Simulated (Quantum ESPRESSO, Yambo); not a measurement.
# CaS (Oldhamite): G0W0 with Yambo, start to end, part 3 of 3

Wanted: ground state, empty states, screening and self-energy for CaS (Oldhamite).

Quantum ESPRESSO 7.5 and Yambo 5.3.0; PBE and many-body steps on it, plane waves. Known limits of the many-body steps: not at the basis limit; coarse k mesh.

So far. Step 3 (Bands along the symmetry lines): The gap is 2.353 eV, as in the run before at this level. Step 4 (Empty states on the mesh, 4×4×4 mesh, 550 bands): On this mesh the gap is 2.353 eV.

The database entry behind the starting cell differs from later determinations by our own check (0.1 to 0.3 % short, probably kX units), so it need not match the best structure at ambient conditions.

**6. Screening and self-energy, 4×4×4 mesh, 229 bands, screening to 231.3 eV**

Now the one-shot GW correction: screening in the RPA, then the self-energy of the levels asked for.

This step: G0W0 on PBE, plane waves, norm-conserving pseudopotentials.

gw2.in

```
HF_and_locXC
gw0
dyson
ppa
em1d
rim_cut
RandQpts= 1000000
RandGvec= 1 RL
EXXRLvcs= 56 Ry
VXCRLvcs= 224 Ry
Chimod= "HARTREE"
% BndsRnXp
 1 | 229 |
%
NGsBlkXp= 17 Ry
% LongDrXp
 1 | 1 | 1 |
%
% GbndRnge
 1 | 229 |
%
DysSolver= "n"
ExtendOut
PPAPntXp= 27.21138 eV
% QPkrange
 1 | 1 | 7 | 10 |
 7 | 7 | 7 | 10 |
%
```

Run with:

```bash
OMP_NUM_THREADS=1 mpirun -n 4 yambo -F gw2.in -J gw2 -C gw2 > gw2.log
```

Output:

```text
 Yambo, version 5.3.0

 [02] CORE Variables Setup
 =========================

  [... cell, symmetries and grids as in the set-up ...]

  [02.05] Energies & Occupations
  ==============================

  [X] === General ===
  [X] Electronic Temperature                        :  0.000000  0.000000 [eV K]
  [X] Bosonic    Temperature                        :  0.000000  0.000000 [eV K]
  [X] Finite Temperature mode                       : no
  [X] El. density                                   :  0.34814E+24 [cm-3]
  [X] Fermi Level                                   :  6.089354 [eV]

  [X] === Gaps and Widths ===
  [X] Conduction Band Min                           :  2.353334 [eV]
  [X] Valence Band Max                              :  0.000000 [eV]
  [X] Filled Bands                                  :   8
  [X] Empty Bands                                   :     9   550
  [X] Direct Gap                                    :  3.162367 [eV]
  [X] Direct Gap localized at k                     :   7
  [X] Indirect Gap                                  :  2.353334 [eV]
  [X] Indirect Gap between kpts                     :   1   7
  [X] Last valence band width                       :  1.553289 [eV]
  [X] 1st conduction band width                     :  2.871780 [eV]

 [03] Transferred momenta grid and indexing
 ==========================================

 IBZ Q-points                                      :   8
 BZ  Q-points                                      :   64

 K/Q-points units:
 rlu = crystal or reduced units; cc = cartesian coordinates; iku = interal k-units

 Q [1]          [rlu]:  0.000000  0.000000  0.000000
 Q [2]          [rlu]: -0.43180E-17 -0.43180E-17  0.25000
 Q [3]          [rlu]:  0.86360E-17  0.86360E-17 -0.50000
 Q [4]          [rlu]:  0.55933E-16  0.25000      0.25000
 Q [5]          [rlu]:  0.31078E-16  0.25000      0.50000
 Q [6]          [rlu]:  0.36392E-16  0.25000     -0.25000
 Q [7]          [rlu]: -0.11187E-15 -0.50000     -0.50000
 Q [8]          [rlu]:  0.250000 -0.500000 -0.250000

 [04] Coloumb potential Random Integration (RIM)
 ===============================================

  [04.01] RIM initialization
  ==========================

  * Diagonal components only detected *

  8 x (sBL volume)        :  0.099975 [a.u.]
  sBZ random points       :  1000000
  Points outside the sBZ  :   7987327
  RL volume               :  0.799802 [a.u.]
  Integrated volume       :  0.801071 [a.u.]

  [04.02] RIM integrals
  =====================

  Gamma point sphere radius             :  0.084188 [a.u.]
  Points outside the sphere             :   799513
  [Int_sBZ(q=0) 1/q^2]*(Vol_sBZ)^(-1/3) =:  7.764325
                                 should be <:  7.795600

  Summary of Coulomb integrals for non-metallic bands |Q|[au] RIM/Bare

  Q [1] 0.100000E-4 0.995988 * Q [2] 0.253206 1.066027
  Q [4] 0.292378 1.065367 * Q [6] 0.413484 1.027704
  Q [5] 0.484853 1.020621 * Q [3] 0.506413 1.018189
  Q [7] 0.584755 1.014680 * Q [8] 0.653776 1.011664

 [WARNING] [Xp] User bands 1-229 break level degeneracy

 [05] Dipoles
 ============

  [05.01] Setup: observables and procedures
  =========================================

 [06] Dynamic Dielectric Matrix (PPA)
 ====================================

 [WR./gw2//ndb.pp]---------------------------------------------------------------
  Brillouin Zone Q/K grids (IBZ/BZ)                :    8   64    8   64
  RL vectors                                       :  2733 [WF]
  Coulomb cutoff potential                         : none
  Electronic Temperature                           :  0.000000 [K]
  Bosonic    Temperature                           :  0.000000 [K]
  PPA    diel. fun.  energies                      : Perdew, Burke & Ernzerhof(X)+Perdew, Burke & Ernzerhof(C)
  wavefunctions                                    : Perdew, Burke & Ernzerhof(X)+Perdew, Burke & Ernzerhof(C)
  Global Gauge                                     : length
  X matrix size                                    :   387
  X band range                                     :    1  229
  X e/h energy range                               : -1.000000 -1.000000 [eV]
  X Time ordering                                  : R
  X Hxc Kernel                                     : HARTREE
  X Drude frequency                                :  0.000000  0.000000
  X poles                                          :  100.0000 [o/o]
  RL vectors in the sum                            :  2733
  [r,Vnl] included                                 : yes
  Field direction                                  :  0.577350E-5  0.577350E-5  0.577350E-5
  BZ energy Double Grid                            : no
  BZ energy DbGd points                            : 0
  BZ Q point size factor                           : -1.000000
  X Optical Averaged directions                    : none

 [07] Local Exchange-Correlation + Non-Local Fock
 ================================================

 [VXC] Plane waves :  17477
 [EXS] Plane waves :  2229

 QP @ state[ 1 ] K range:  1  1
 QP @ state[ 1 ] b range:   7  10
 QP @ state[ 2 ] K range:   7   7
 QP @ state[ 2 ] b range:   7  10

 [xc] Functional : Perdew, Burke & Ernzerhof(X)+Perdew, Burke & Ernzerhof(C)
 [xc] LIBXC used to calculate xc functional
  PP Number of Atomic Species                      :  2
  NLCC RL compoments                               :  17477
  PP Number of Atomic Species                      :  2
  NLCC RL compoments                               :  17477

 [xc] E_xc :  -7.463491 [Ha]
      E_xc :  -14.92698 [Ry]

  Local XC kind (lXC) : Perdew, Burke & Ernzerhof(X)+Perdew, Burke & Ernzerhof(C)
  Non-Local XC kind (nlXC) : Hartree-Fock

  Corrections @ K [1] :  [eV]
 <7|nlXC|7> = -16.10279 -0.15358E-17 <7|lXC|7> = -13.12456 -0.18882E-15
 <8|nlXC|8> = -16.10282 -0.13740E-16 <8|lXC|8> = -13.12456  0.000000
 <9|nlXC|9> = -6.219997  0.15698E-17 <9|lXC|9> = -12.19886 -0.47204E-16
 <10|nlXC|10> = -6.219907  0.75760E-18 <10|lXC|10> = -12.19886  0.000000

  Corrections @ K [7] :  [eV]
 <7|nlXC|7> = -15.99165  0.25783E-16 <7|lXC|7> = -12.64876  0.000000
 <8|nlXC|8> = -15.99153  0.24339E-16 <8|lXC|8> = -12.64876  0.000000
 <9|nlXC|9> = -5.458618  0.32078E-18 <9|lXC|9> = -10.19978  0.000000
 <10|nlXC|10> = -8.160663  0.57705E-18 <10|lXC|10> = -15.05940  0.000000

 [08] Dyson equation: Newton solver
 ==================================

  [08.01] G0W0 (W PPA)
  ====================

  [  GW  ] Bands range     :    1  229
  [GW/PPA] G damping       :  0.100000 [eV]

  QP @ state[ 1 ] K range:  1  1
  QP @ state[ 1 ] b range:   7  10
  QP @ state[ 2 ] K range:   7   7
  QP @ state[ 2 ] b range:   7  10

   Sc/G bands                                       :    1  229
   Sc/G damping                                     :  0.100000 ev
   Sc bands terminator                              : no
   Sx RL components                                 :  2229

   QP @ state[ 1 ] K range                          :  1  1
   QP @ state[ 1 ] b range                          :   7  10
   QP @ state[ 2 ] K range                          :   7   7
   QP @ state[ 2 ] b range                          :   7  10
   GF energies kind                                 : Perdew, Burke & Ernzerhof(X)+Perdew, Burke & Ernzerhof(C)
   GF WF`s kind                                     : Perdew, Burke & Ernzerhof(X)+Perdew, Burke & Ernzerhof(C)
   Xs energies kind                                 : Perdew, Burke & Ernzerhof(X)+Perdew, Burke & Ernzerhof(C)
   Xs WF`s kind                                     : Perdew, Burke & Ernzerhof(X)+Perdew, Burke & Ernzerhof(C)

 [11] Game Over & Game summary
```

Numbers from this step:

```
G0W0 gap on the points computed              : 4.296 eV
starting gap on the mesh                     : 2.353 eV
k of the valence top                         : 0, 0, 0
k of the conduction bottom                   : 0, -0.5, -0.5
least direct G0W0 gap on the computed points : 5.188 eV
Z at the valence top                         : 0.7889
Z at the conduction bottom                   : 0.8242
```

The gap on the mesh goes from 2.35 eV to 4.30 eV, a correction of +1.94 eV.

Limits: finite bands, cutoff and mesh; coarse k mesh. v1 is the top filled band, c1 the lowest empty one. Levels before and after the correction, in eV, zero at the valence-band top of each column:

|  | conduction bottom | valence top |
| --- | --- | --- |
| Kohn-Sham | 2.35 | 0.00 |
| G0W0 | 4.30 | 0.00 |

|  | level | energy (eV) |
| --- | --- | --- |
| Kohn-Sham | Γ v2-v1 | 0.000 |
| Kohn-Sham | Γ c1-c2 | 4.163 |
| Kohn-Sham | (0 -0.5 -0.5) v2-v1 | -0.809 |
| Kohn-Sham | (0 -0.5 -0.5) c1 | 2.353 |
| Kohn-Sham | (0 -0.5 -0.5) c2 | 5.600 |
| G0W0 | Γ v2-v1 | 0.000 |
| G0W0 | Γ c1-c2 | 6.585 |
| G0W0 | (0 -0.5 -0.5) v2-v1 | -0.892 |
| G0W0 | (0 -0.5 -0.5) c1 | 4.296 |
| G0W0 | (0 -0.5 -0.5) c2 | 8.527 |

**7. Where the time went**

Times are wall times on the hardware named with each run, good to a factor of about two.

| step | time | memory (GiB) |
| --- | --- | --- |
| ground state | 5.8 s | 0.24 |
| bands along the symmetry lines | 5.7 s | 0.22 |
| empty states on the mesh | 58 s | 0.81 |

**8. What came out**

| Quantity | Value |
| --- | --- |
| PBE gap | 2.35 eV, indirect |
| G0W0 gap on the mesh | 4.30 eV |
| GW settings | 4×4×4 mesh, 229 bands, screening to 231.3 eV, Godby-Needs plasmon pole |
| known limits | not at the basis limit; coarse k mesh |

G0W0 moves the gap on the mesh from 2.35 eV to 4.30 eV (+1.94 eV), with Z of 0.79 and 0.82 at the edges. Only 2 of the mesh's irreducible points were corrected, so a valley elsewhere could overtake. The dearest step here is «screening and self-energy». Bands and cutoff are finite, so the gap is not at the basis limit. The miss can reach some tenths of an eV and take either sign; the mesh is an error of its own. In the G0W0 run levels were corrected at 2 k points alone, so a gap called «on the mesh» is the least over those, and an edge elsewhere would be missed. The 4×4×4 mesh is coarse for this cell, which bears on the long-range parts of exchange and screening.

[Paths, hosts, dates, memory and timing lines, banners, echoed tables and standing remarks are left out of the program output.]

[Logs are printed without paths, hosts, clocks, repeated set-up lines and the standing remarks that a program may print on its own settings, such as how far it seeks lower states.]

[Runs of the session that timed out or met a known fault of the program may be left out.]

[Hosts, paths, dates, database ids (printed as entryN), source tags and the programs' standing remarks are cut or masked in the printed files.]
